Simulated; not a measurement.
# V_Ge in ThGeO4 (I4_1/amd), charge −2

How does the lattice of ThGeO4 (I4_1/amd) respond to V_Ge at charge −2, and which states lie at the filling edge? The model is a cell of 48 host atoms with 1 Ge taken out.

Program: an electronic-structure code. Level of theory: plane-wave PAW DFT, PBEsol; relaxation and single points of a defect supercell at fixed charge in a uniform background. Results are calculated unless marked as measured.

## Step 1: The structure

The cell holds 47 atoms: 8 Th, 7 Ge and 32 O. Its edges and angles: a = 9.748 Å, b = 9.748 Å, c = 10.235 Å, α = 58.3°, β = 58.3°, γ = 63.3°. It derives from ThGeO4 (space group I4_1/amd). Nearest the centre at fractional (0.500, 0.500, 0.500): O29 at 1.76 Å, O33 at 1.76 Å, O46 at 1.76 Å, O18 at 1.76 Å, Th2 at 3.27 Å, Th4 at 3.27 Å, O20 at 3.62 Å, O25 at 3.62 Å. The cell carries charge −2.

Screening for the image-charge correction: ε∞ = (3.93, 3.93, 4.27), ε0 = (14.55, 14.55, 13.71), from a response run on this crystal (DFPT, PBEsol) at that run's own cell.

The cell's shortest repeat is 9.7 Å.

The run is spin-polarised, with the moment locked to 2 μB.

## Step 2: Relaxation, PBEsol

Random displacements of about 0.05 Å break the site symmetry at the start, so that the relaxation can reach a distorted minimum if there is one. Forces are taken at the zone centre alone. The cell holds 2 electrons more than the neutral one, with a uniform background that keeps it neutral on the whole. The moment is locked at 2 μB to get this spin state; other moments, where tried, are runs of their own.

The input, qm2_M2.relax/input.yaml:

```yaml
crystal:
  lattice:
    - [0.0, 7.23753662, 6.53044721]
    - [7.23753662, 0.0, 6.53044721]
    - [7.23753662, 7.23753662, 0.0]
  atoms:
    - { symbol: Th, position: [0.0, 0.0, 0.5] }
    - { symbol: Th, position: [0.25, 0.25, 0.75] }
    - { symbol: Th, position: [0.5, 0.5, 0.0] }
    - { symbol: Th, position: [0.75, 0.75, 0.25] }
    - { symbol: Th, position: [0.125, 0.625, 0.375] }
    - { symbol: Th, position: [0.375, 0.875, 0.625] }
    - { symbol: Th, position: [0.625, 0.125, 0.875] }
    - { symbol: Th, position: [0.875, 0.375, 0.125] }
    - { symbol: Ge, position: [0.125, 0.625, 0.875] }
    - { symbol: Ge, position: [0.375, 0.875, 0.125] }
    - { symbol: Ge, position: [0.625, 0.125, 0.375] }
    - { symbol: Ge, position: [0.875, 0.375, 0.625] }
    - { symbol: Ge, position: [0.0, 0.0, 0.0] }
    - { symbol: Ge, position: [0.25, 0.25, 0.25] }
    - { symbol: Ge, position: [0.75, 0.75, 0.75] }
    - { symbol: O, position: [0.00179468, 0.81917169, 0.18082831] }
    - { symbol: O, position: [0.25179468, 0.06917169, 0.43082831] }
    - { symbol: O, position: [0.50179468, 0.31917169, 0.68082831] }
    - { symbol: O, position: [0.75179468, 0.56917169, 0.93082831] }
    - { symbol: O, position: [0.12679468, 0.44417169, 0.87320532] }
    - { symbol: O, position: [0.37679468, 0.69417169, 0.12320532] }
    - { symbol: O, position: [0.62679468, 0.94417169, 0.37320532] }
    - { symbol: O, position: [0.87679468, 0.19417169, 0.62320532] }
    - { symbol: O, position: [0.19417169, 0.87679468, 0.30582831] }
    - { symbol: O, position: [0.44417169, 0.12679468, 0.55582831] }
    - { symbol: O, position: [0.69417169, 0.37679468, 0.80582831] }
    - { symbol: O, position: [0.94417169, 0.62679468, 0.05582831] }
    - { symbol: O, position: [0.06917169, 0.25179468, 0.24820532] }
    - { symbol: O, position: [0.31917169, 0.50179468, 0.49820532] }
    - { symbol: O, position: [0.56917169, 0.75179468, 0.74820532] }
    - { symbol: O, position: [0.81917169, 0.00179468, 0.99820532] }
    - { symbol: O, position: [0.24820532, 0.43082831, 0.25179468] }
    - { symbol: O, position: [0.49820532, 0.68082831, 0.50179468] }
    - { symbol: O, position: [0.74820532, 0.93082831, 0.75179468] }
    - { symbol: O, position: [0.99820532, 0.18082831, 0.00179468] }
    - { symbol: O, position: [0.12320532, 0.80582831, 0.69417169] }
    - { symbol: O, position: [0.37320532, 0.05582831, 0.94417169] }
    - { symbol: O, position: [0.62320532, 0.30582831, 0.19417169] }
    - { symbol: O, position: [0.87320532, 0.55582831, 0.44417169] }
    - { symbol: O, position: [0.05582831, 0.37320532, 0.62679468] }
    - { symbol: O, position: [0.30582831, 0.62320532, 0.87679468] }
    - { symbol: O, position: [0.55582831, 0.87320532, 0.12679468] }
    - { symbol: O, position: [0.80582831, 0.12320532, 0.37679468] }
    - { symbol: O, position: [0.18082831, 0.99820532, 0.81917169] }
    - { symbol: O, position: [0.43082831, 0.24820532, 0.06917169] }
    - { symbol: O, position: [0.68082831, 0.49820532, 0.31917169] }
    - { symbol: O, position: [0.93082831, 0.74820532, 0.56917169] }
  host:
    repeats: [1, 1, 1]
    atoms:
      - { symbol: Th, position: [0.0, 0.0, 0.5] }
      - { symbol: Th, position: [0.25, 0.25, 0.75] }
      # ... 46 more atoms of the perfect host
total_charge: -2
basis:
  ecutwfc: 420
  xc_grid: 2
hamiltonian:
  xc: pbesol
kpoints:
  mp_grid: { grid: [1, 1, 1] }
magnetization:
  spin_polarized: true
  initial_magnetization: 2
  spin_locking: { lock_magnetization: hard }
scf:
  occupations: { method: fixed }
  max_iter: 60
output:
  forces: true
  charged_corrections:
    epsilon: [3.93, 3.93, 4.27]
    static_epsilon: [14.55, 14.55, 13.71]
    defect_position: [0.5, 0.5, 0.5]
relax:
  f_tol: 0.02
  max_steps: 80
  random_displacement: { amplitude: 0.05, seed: 1967 }
checkpoint:
  write: "../qm2_M2.relax.run"
  compress: false
  write_wavefunctions: true
  write_every: 100000
```

The run is started by

```bash
$ dft run input.yaml --threads 4 --pin off --max-ram 7536MiB --backend cpu --events-out ev --progress --plain --runs-dir out
```

Numbers of over 12 decimals in the logs are rounded to 6 here.

Output:

```text
[... repeated set-up lines and file paths are left out, and long positions are rounded to six places ...]
Engine: dft, aarch64-unknown-linux-gnu
Pseudopotentials: kind: paw
Pseudopotential: Th, paw, valence charge 12, recommended cutoff 420 eV (normal), Th.paw
Pseudopotential: Ge, paw, valence charge 14, recommended cutoff 420 eV (normal), Ge.paw
Pseudopotential: O, paw, valence charge 6, recommended cutoff 420 eV (normal), O.paw
Functional definition: PBEsol
  exchange = pbesol_x
  correlation = pbesol_c
Crystal: 47 atoms, lattice volume = 684.155 Å³
Basis set: ecut = 420 eV, 13357 PW (Γ), exchange–correlation on 144×144×144 points (8 copies of the dense FFT grid, shifted against one another)
Bands: 242, of which v1, the nominal top of the filled ones, is band 194 counted from 1 (193 counted from 0)
Symmetry: 1 space group operations
k-points: 1
Non-local potential: Th, projectors of the file, l = 0: 3, l = 1: 2, l = 2: 2, l = 3: 3
Non-local potential: Ge, projectors of the file, l = 0: 2, l = 1: 2, l = 2: 3, l = 3: 1
Non-local potential: O, projectors of the file, l = 0: 2, l = 1: 2, l = 2: 1
PAW form: soft (Blöchl's): semilocal exchange-correlation on the pseudo side does not see the compensation charge
PAW frozen core: Th, regenerated for the run's functional, and the local potential with it (the file was generated under x = pbe(κ = 0.804, μ = 0.219515), c = pbe(β = 0.066725))
PAW frozen core: Ge, regenerated for the run's functional, and the local potential with it (the file was generated under x = pbe(κ = 0.804, μ = 0.219515), c = pbe(β = 0.066725))
PAW frozen core: O, regenerated for the run's functional, and the local potential with it (the file was generated under x = pbe(κ = 0.804, μ = 0.219515), c = pbe(β = 0.066725))
PAW one-centre angular grid: Th, 590 points (default); XC on 64 Gauss nodes
PAW one-centre angular grid: Ge, 590 points (default); XC on 64 Gauss nodes
PAW one-centre angular grid: O, 110 points (default); XC on 64 Gauss nodes
Initial density: superposition of atomic densities (chi_scale 0.1, normalization cell, long waves kept (reshape's long-wave potential 0.16 eV rms))
Starting moments: Σ|m| = 2 μB on 47 of 47 sites
Initial wavefunctions: pseudopotential atomic-orbital guess
Functional: x = pbesol(κ = 0.804, μ = 0.123457), c = pbesol(β = 0.046)
SCF iter   1: F=—  HF=-152205.063044 eV  |F-HF|=—  |Δ(HF+E_count)|=         —  Δρ=3.94e-2 (↑3.01e-2 ↓3.94e-2)  dr2=4.92e1  dr2_m=7.79e-1  M=2.000 μB ∫|m|=2.126 μB  β_m=0.30  ethr=3.10e-3  ⟨swp⟩=4.0  Hψ=1579  notcnv=0  defer=66
preconditioner: auto → Resta (q_TF=auto, 2.482 Å⁻¹)  ε∞=4.7  [insulator: Δε(μ)=0.117 eV  Ē_g=14.245 eV  n_scr=164 (ndim 8)  ℏωp=27.4 eV  f_vac=0.003  ε∞_Penn≈4.7]
spin=Collinear: Resta preconditioning applied to the charge; magnetization (m = ρ↑ − ρ↓) channel mixes plain (no charge-response kernel on spin).
SCF iter   2: F=—  HF=-152198.577318 eV  |F-HF|=—  |Δ(HF+E_count)|=    6.49e0  Δρ=2.78e-2 (↑2.22e-2 ↓2.78e-2)  dr2=2.07e1  dr2_m=7.05e-1  M=2.000 μB ∫|m|=2.139 μB  β_m=0.43  ethr=3.10e-3  ⟨swp⟩=3.0  Hψ=740  notcnv=0  defer=85
SCF iter   3: F=—  HF=-152196.939800 eV  |F-HF|=—  |Δ(HF+E_count)|=    1.64e0  Δρ=3.89e-2 (↑1.49e-2 ↓3.89e-2)  dr2=2.48e1  dr2_m=1.51e0  M=2.000 μB ∫|m|=2.225 μB  β_m=0.41  ethr=3.10e-3  ⟨swp⟩=3.5  Hψ=725  notcnv=0  defer=87
SCF iter   4: F=—  HF=-152195.768996 eV  |F-HF|=—  |Δ(HF+E_count)|=    1.17e0  Δρ=3.08e-2 (↑9.42e-3 ↓3.08e-2)  dr2=1.44e1  dr2_m=9.62e-1  M=2.000 μB ∫|m|=2.322 μB  β_m=0.34  ethr=3.10e-3  ⟨swp⟩=3.5  Hψ=800  notcnv=0  defer=89
SCF iter   5: F=—  HF=-152194.583760 eV  |F-HF|=—  |Δ(HF+E_count)|=    1.19e0  Δρ=1.29e-2 (↑5.35e-3 ↓1.29e-2)  dr2=1.53e0  dr2_m=2.09e-1  M=2.000 μB ∫|m|=2.207 μB  β_m=0.33  ethr=3.10e-3  ⟨swp⟩=2.5  Hψ=551  notcnv=0  defer=91
SCF iter   6: F=—  HF=-152194.581047 eV  |F-HF|=—  |Δ(HF+E_count)|=   2.71e-3  Δρ=1.20e-2 (↑3.47e-3 ↓1.20e-2)  dr2=1.29e0  dr2_m=1.94e-1  M=2.000 μB ∫|m|=2.222 μB  β_m=0.33  ethr=3.94e-4  ⟨swp⟩=3.0  Hψ=679  notcnv=0  defer=92
SCF iter   7: F=—  HF=-152194.553712 eV  |F-HF|=—  |Δ(HF+E_count)|=   2.73e-2  Δρ=7.06e-3 (↑2.35e-3 ↓7.06e-3)  dr2=3.56e-1  dr2_m=7.87e-2  M=2.000 μB ∫|m|=2.229 μB  β_m=0.48  ethr=3.32e-4  ⟨swp⟩=2.0  Hψ=428  notcnv=0  defer=92
SCF iter   8: F=—  HF=-152194.600557 eV  |F-HF|=—  |Δ(HF+E_count)|=   4.68e-2  Δρ=3.16e-3 (↑1.59e-3 ↓3.16e-3)  dr2=1.25e-1  dr2_m=8.90e-3  M=2.000 μB ∫|m|=2.258 μB  β_m=0.43  ethr=9.18e-5  ⟨swp⟩=3.0  Hψ=626  notcnv=0  defer=92
SCF iter   9: F=—  HF=-152194.600032 eV  |F-HF|=—  |Δ(HF+E_count)|=   5.24e-4  Δρ=1.57e-3 (↑6.63e-4 ↓1.57e-3)  dr2=2.50e-2  dr2_m=2.40e-3  M=2.000 μB ∫|m|=2.263 μB  β_m=0.71  ethr=3.23e-5  ⟨swp⟩=2.0  Hψ=655  notcnv=0  defer=92
SCF iter  10: F=—  HF=-152194.604817 eV  |F-HF|=—  |Δ(HF+E_count)|=   4.78e-3  Δρ=6.30e-4 (↑3.23e-4 ↓6.30e-4)  dr2=4.70e-3  dr2_m=4.05e-4  M=2.000 μB ∫|m|=2.266 μB  β_m=0.69  ethr=6.45e-6  ⟨swp⟩=2.5  Hψ=539  notcnv=0  defer=92
SCF iter  11: F=—  HF=-152194.606261 eV  |F-HF|=—  |Δ(HF+E_count)|=   1.44e-3  Δρ=2.54e-4 (↑1.00e-4 ↓2.54e-4)  dr2=6.35e-4  dr2_m=9.62e-5  M=2.000 μB ∫|m|=2.267 μB  β_m=0.68  ethr=1.21e-6  ⟨swp⟩=2.0  Hψ=767  notcnv=0  defer=92
SCF iter  12: F=—  HF=-152194.606368 eV  |F-HF|=—  |Δ(HF+E_count)|=   1.07e-4  Δρ=1.65e-4 (↑4.47e-5 ↓1.65e-4)  dr2=2.84e-4  dr2_m=3.95e-5  M=2.000 μB ∫|m|=2.266 μB  β_m=0.68  ethr=1.64e-7  ⟨swp⟩=2.0  Hψ=708  notcnv=0  defer=92
SCF iter  13: F=—  HF=-152194.606376 eV  |F-HF|=—  |Δ(HF+E_count)|=   8.15e-6  Δρ=1.12e-4 (↑4.55e-5 ↓1.12e-4)  dr2=1.58e-4  dr2_m=1.21e-5  M=2.000 μB ∫|m|=2.266 μB  β_m=0.58  ethr=7.33e-8  ⟨swp⟩=2.0  Hψ=644  notcnv=0  defer=92
SCF iter  14: F=—  HF=-152194.606375 eV  |F-HF|=—  |Δ(HF+E_count)|=   7.46e-7  Δρ=4.13e-5 (↑2.94e-5 ↓4.13e-5)  dr2=2.83e-5  dr2_m=1.68e-6  M=2.000 μB ∫|m|=2.266 μB  β_m=0.48  ethr=4.08e-8  ⟨swp⟩=2.0  Hψ=623  notcnv=0  defer=92
SCF iter  15: F=—  HF=-152194.606373 eV  |F-HF|=—  |Δ(HF+E_count)|=   1.82e-6  Δρ=3.55e-5 (↑1.11e-5 ↓3.55e-5)  dr2=1.62e-5  dr2_m=1.71e-6  M=2.000 μB ∫|m|=2.266 μB  β_m=0.45  ethr=2.58e-9  ⟨swp⟩=4.0  Hψ=1145  notcnv=0
SCF iter  16: F=—  HF=-152194.606374 eV  |F-HF|=—  |Δ(HF+E_count)|=   6.97e-7  Δρ=1.88e-5 (↑5.38e-6 ↓1.88e-5)  dr2=3.44e-6  dr2_m=5.64e-7  M=2.000 μB ∫|m|=2.266 μB  β_m=0.41  ethr=2.58e-9  ⟨swp⟩=4.0  Hψ=1141  notcnv=0
SCF iter  17: F=-152194.606374 eV  HF=-152194.606374 eV  |F-HF|=3.40e-7  |Δ(HF+E_count)|=   2.28e-7  Δρ=9.71e-6 (↑2.99e-6 ↓9.71e-6)  dr2=7.76e-7  dr2_m=1.58e-7  M=2.000 μB ∫|m|=2.266 μB  ethr=8.87e-10  ⟨swp⟩=3.0  Hψ=888  notcnv=0
SCF 1 converged in 17 iterations: F = -152194.606374 eV  dr2 = 7.76e-7
  greatest PAW one-centre occupation: 0.999 electrons in one spin orbital (limit 2), on the Ge atom at site 12 (counted from 0), in its partial waves of l = 2
relax step   1: F+E_penalty+E_count = -152194.60637397 eV  Δ(F+E_penalty+E_count) = +0.000e0 eV  max|allowed force component| = 4.266e0 eV/Å  Δτ_max = 0.0000 Å  (17 SCF iters, dr2 threshold 1.00e-5 eV, accepted)
[... the SCF cycles and remarks between the steps are left out from here to the last step ...]
relax step   2: F+E_penalty+E_count = -152197.27128148 eV  Δ(F+E_penalty+E_count) = -2.665e0 eV  max|allowed force component| = 1.484e0 eV/Å  Δτ_max = 0.1919 Å  (10 SCF iters, dr2 threshold 1.00e-4 eV, accepted)
relax step   3: F+E_penalty+E_count = -152197.66813900 eV  Δ(F+E_penalty+E_count) = -3.969e-1 eV  max|allowed force component| = 2.741e-1 eV/Å  Δτ_max = 0.1634 Å  (9 SCF iters, dr2 threshold 1.00e-4 eV, accepted)
relax step   4: F+E_penalty+E_count = -152197.61419592 eV  Δ(F+E_penalty+E_count) = +5.394e-2 eV  max|allowed force component| = 7.821e-1 eV/Å  Δτ_max = 0.0989 Å  (11 SCF iters, dr2 threshold 4.69e-6 eV, rejected (line search))
relax step   5: F+E_penalty+E_count = -152197.73637476 eV  Δ(F+E_penalty+E_count) = -6.824e-2 eV  max|allowed force component| = 1.037e-1 eV/Å  Δτ_max = 0.0495 Å  (13 SCF iters, accepted)
relax step   6: F+E_penalty+E_count = -152197.74369043 eV  Δ(F+E_penalty+E_count) = -7.316e-3 eV  max|allowed force component| = 1.679e-2 eV/Å  Δτ_max = 0.0250 Å  (8 SCF iters, dr2 threshold 6.72e-7 eV, accepted)
iter 1 solved again at ethr=5.17e-11 eV; its pass at ethr=3.10e-3 eV (dr2=2.01e-7 eV) is discarded
SCF iter   1: F=—  HF=-152197.743690 eV  |F-HF|=—  |Δ(HF+E_count)|=         —  Δρ=3.02e-6 (↑2.92e-6 ↓3.02e-6)  dr2=2.01e-7  dr2_m=4.15e-9  M=2.000 μB ∫|m|=2.226 μB  β_m=0.30  ethr=5.17e-11  ⟨swp⟩=1.0  Hψ=1190  notcnv=0  defer=82
iter 2 did not close the SCF: its close was put off for a magnetic moment that had not settled (scf_convergence_deferred on its scf_iter line)
SCF iter   2: F=-152197.743691 eV  HF=-152197.743690 eV  |F-HF|=6.34e-8  |Δ(HF+E_count)|=   1.31e-8  Δρ=1.62e-6 (↑1.62e-6 ↓1.60e-6)  dr2=7.01e-8  dr2_m=2.20e-9  M=2.000 μB ∫|m|=2.226 μB  β_m=0.44  ethr=2.58e-11  ⟨swp⟩=2.0  Hψ=1424  notcnv=0
SCF iter   3: F=-152197.743691 eV  HF=-152197.743690 eV  |F-HF|=2.34e-8  |Δ(HF+E_count)|=   4.71e-8  Δρ=1.05e-6 (↑8.87e-7 ↓1.05e-6)  dr2=2.99e-8  dr2_m=8.37e-10  M=2.000 μB ∫|m|=2.226 μB  ethr=1.81e-11  ⟨swp⟩=2.0  Hψ=1339  notcnv=0
SCF 7 converged in 3 iterations: F = -152197.743691 eV  dr2 = 2.99e-8
relax step   7: F+E_penalty+E_count = -152197.74369051 eV  Δ(F+E_penalty+E_count) = -7.986e-8 eV  max|allowed force component| = 1.680e-2 eV/Å  Δτ_max = 0.0000 Å  (3 SCF iters, accepted)
NSCF: frozen V_eff on 1 k-points
the band table was solved once a step of the walk had ended and its energy, with any forces and stress, was formed, with the checks that follow a solve (2287 applications of the Hamiltonian). They found nothing against the state; [...]
SCF converged after 3 iterations
Magnetization: 2.0000 μB (195.0000 up, 193.0000 down)
Absolute magnetization: 2.2340 μB (∫|ρ↑−ρ↓|, with the PAW one-centre terms)
Spin contamination: 0.0065 ħ² per cell (⟨S²⟩ above its minimum at these occupations)
Per-site moments (μB) at R_I (Å): [(0.000165123, 0.958834), (-0.00146981, 0.946350), (0.000164282, 0.958816), [... 44 left out ...]
Free energy (F): -152197.743691 eV
Harris-Foulkes:  -152197.743690 eV  (|F-HF|=2.34e-8)
Internal energy: -152197.743691 eV  (E = F + TS)
E sigma→0 (E₀):  -152197.743691 eV
Fermi energy:    7.516493 (↑ 7.415359, ↓ 7.516493) eV
--- Per-component energies (eV) ---
  E_band       = -1567.659610
  E_kinetic    = 8236.053931
  E_local      = -35132.005304  (includes V_loc(G=0)·N_el)
  E_nonlocal   = 5818.348020
  E_hartree    = 14095.449980
  E_xc         = -5968.416524
  E_vxc        = -4898.082553  (∫ρ·V_xc dr)
  E_paw        = -113760.756356  (= ΣΔE_a)
  E_vpaw       = -3782.956351  (= ΣTr[D̂ρ^β])
  E_aug_tail   = 0.078922  (compensation charges beyond the density's cutoff)
  E_ewald      = -25495.149755
  E_core_change = 8.653395  (= ΣΔE_core)
  E_smearing   = -0.000000  (= −TS)
  E_closure    = -0.000000  (closes the sum)
  E_deformation_potential = -33.556870  (in the stress; not in F)
  Σ components = -152197.743691   (vs F -152197.743691, Δ=0.00e0)
--- Forces (eV/Å), atoms counted from 1 ---
  atom   1  Th     0.00001505    -0.00322748     0.00155113
  atom   2  Th    -0.00094298     0.00201545     0.00904028
  [... 1 atom left out ...]
  atom   4  Th     0.00459164     0.00007503    -0.01678473
  [... 13 atoms left out ...]
  atom  18  O     -0.00105998     0.01679795     0.00265368
  [... 1 atom left out ...]
  atom  20  O     -0.00378001    -0.00154538    -0.00040724
  [... 4 atoms left out ...]
  atom  25  O      0.00470273     0.00007620    -0.00154767
  [... 3 atoms left out ...]
  atom  29  O     -0.00168707    -0.01336462     0.00065915
  [... 3 atoms left out ...]
  atom  33  O      0.01506156     0.00058230     0.00030232
  [... 5 atoms left out ...]
  atom  39  O      0.00091753    -0.00100952     0.00071821
  [... 2 atoms left out ...]
  atom  42  O     -0.00037675     0.00435269     0.00325792
  [... 3 atoms left out ...]
  atom  46  O     -0.01360028     0.00032355     0.00109446
  [... 1 atom left out ...]
  max |Σ_I F_I| component: 3.52e-5 eV/Å
--- Charged-cell corrections in eV (Makov–Payne, q = -2.000 e, ε = [14.550, 14.550, 13.710]) ---
  F (periodic)     = -152197.743691  (uncorrected; the corrections below are reported, never added to it)
  E_corr1          = +0.661750  (monopole, q²α_M/2ε̄L, of the cell on which ε is isotropic)
  F Makov-Payne    = -152197.081940  (F + E_corr1; no measured alignment; for a localised charge, not one spread in a band: unchecked)
  no potential alignment in this run, which stands beside a crystal: run the host's input off dft write-host-input, and read the two finished runs by dft place-levels (neither reads a slab, a wire or a sheet, whose cell leaves a vacuum)
--- Band table (eV) ---
  k-point 0 ↑: bands = ["-29.3135", "-29.3115", "-28.9945", "-28.9918", [... 234 left out ...] "13.5028", "13.5214", "13.5360", "13.5363"]
  k-point 0 ↓: bands = ["-29.3133", "-29.3114", "-28.9632", "-28.9595", [... 234 left out ...] "13.5107", "13.5310", "13.5522", "13.5524"]
--- Relaxed structure (7 steps of the walk, 6 accepted, 0 SCFs on fresh bases) ---
  F+E_penalty+E_count = -152197.74369051 eV   max|allowed force component| = 1.680e-2 eV/Å
  atoms:
    - { symbol: Th, position: [-8.598019943970524e-5, 0.000691, 0.499944] }
    - { symbol: Th, position: [0.257168, 0.258182, 0.742455] }
    [... 1 atom left out ...]
    - { symbol: Th, position: [0.742504, 0.743413, 0.257154] }
    [... 13 atoms left out ...]
    - { symbol: O, position: [0.493067, 0.299822, 0.700892] }
    [... 1 atom left out ...]
    - { symbol: O, position: [0.124750, 0.445956, 0.875133] }
    [... 4 atoms left out ...]
    - { symbol: O, position: [0.445157, 0.125596, 0.554581] }
    [... 3 atoms left out ...]
    - { symbol: O, position: [0.298728, 0.494248, 0.506568] }
    [... 3 atoms left out ...]
    - { symbol: O, position: [0.506506, 0.701768, 0.493135] }
    [... 5 atoms left out ...]
    - { symbol: O, position: [0.874985, 0.555410, 0.445119] }
    [... 2 atoms left out ...]
    - { symbol: O, position: [0.554490, 0.875938, 0.124681] }
    [... 3 atoms left out ...]
    - { symbol: O, position: [0.700768, 0.507475, 0.298830] }
    [... 1 atom left out ...]
```

Wall time 81 s (4 threads of Arm Neoverse V1, shared host); peak memory 1.4 GiB; 5.2 min of CPU time.

The steps of the relaxation:

| step | energy less that of the first step (eV) | largest force component (eV/Å) |
| --- | --- | --- |
| 1 | 0.0000 | 4.2663 |
| 2 | -2.6649 | 1.4835 |
| 3 | -3.0618 | 0.2741 |
| 4 | -3.0078 | 0.7821 |
| 5 | -3.1300 | 0.1037 |
| 6 | -3.1373 | 0.0168 |
| 7 | -3.1373 | 0.0168 |

Relaxation step 4 was tried and not accepted.

The atoms that moved most (Å, from the sites as typed, ahead of the random displacement, the mean shift of all atoms taken out):

```
atom      dx      dy      dz  length
 O29   0.001  -0.086  -0.187   0.205
 O33   0.084  -0.001   0.187   0.205
 O18   0.001   0.084  -0.187   0.205
 O46  -0.085  -0.001   0.187   0.205
 Th7   0.000  -0.098  -0.038   0.105
 Th6  -0.097   0.001   0.038   0.104
 Th8   0.097   0.001   0.038   0.104
 Th5   0.000   0.096  -0.038   0.103
```

The largest force component ends at 0.0168 eV/Å, within the tolerance of 0.02 eV/Å. The energy fell by 3.14 eV, counted from the randomly displaced start.

The atoms nearest to the centre after the run:

```
atom  distance (Å)
 O18         1.949
 O29         1.953
 O46         1.953
 O33         1.960
 Th2         3.165
 Th4         3.173
 O25         3.635
 O20         3.641
 O39         3.642
 O42         3.646
```

[end of part 1 of 2]

[Logs are printed without paths, hosts, clocks, repeated set-up lines and the standing remarks that a program may print on its own settings, such as how far it seeks lower states.]

[Hosts, paths, dates, database ids (printed as entryN), source tags and the programs' standing remarks are cut or masked in the printed files.]

[A defect's name tells the site on which it was built; relaxed atoms can leave that site.]

[For some hosts the program warned that the k-mesh of the response run may be too coarse for force constants and the static dielectric constant; such warnings are not shown here.]
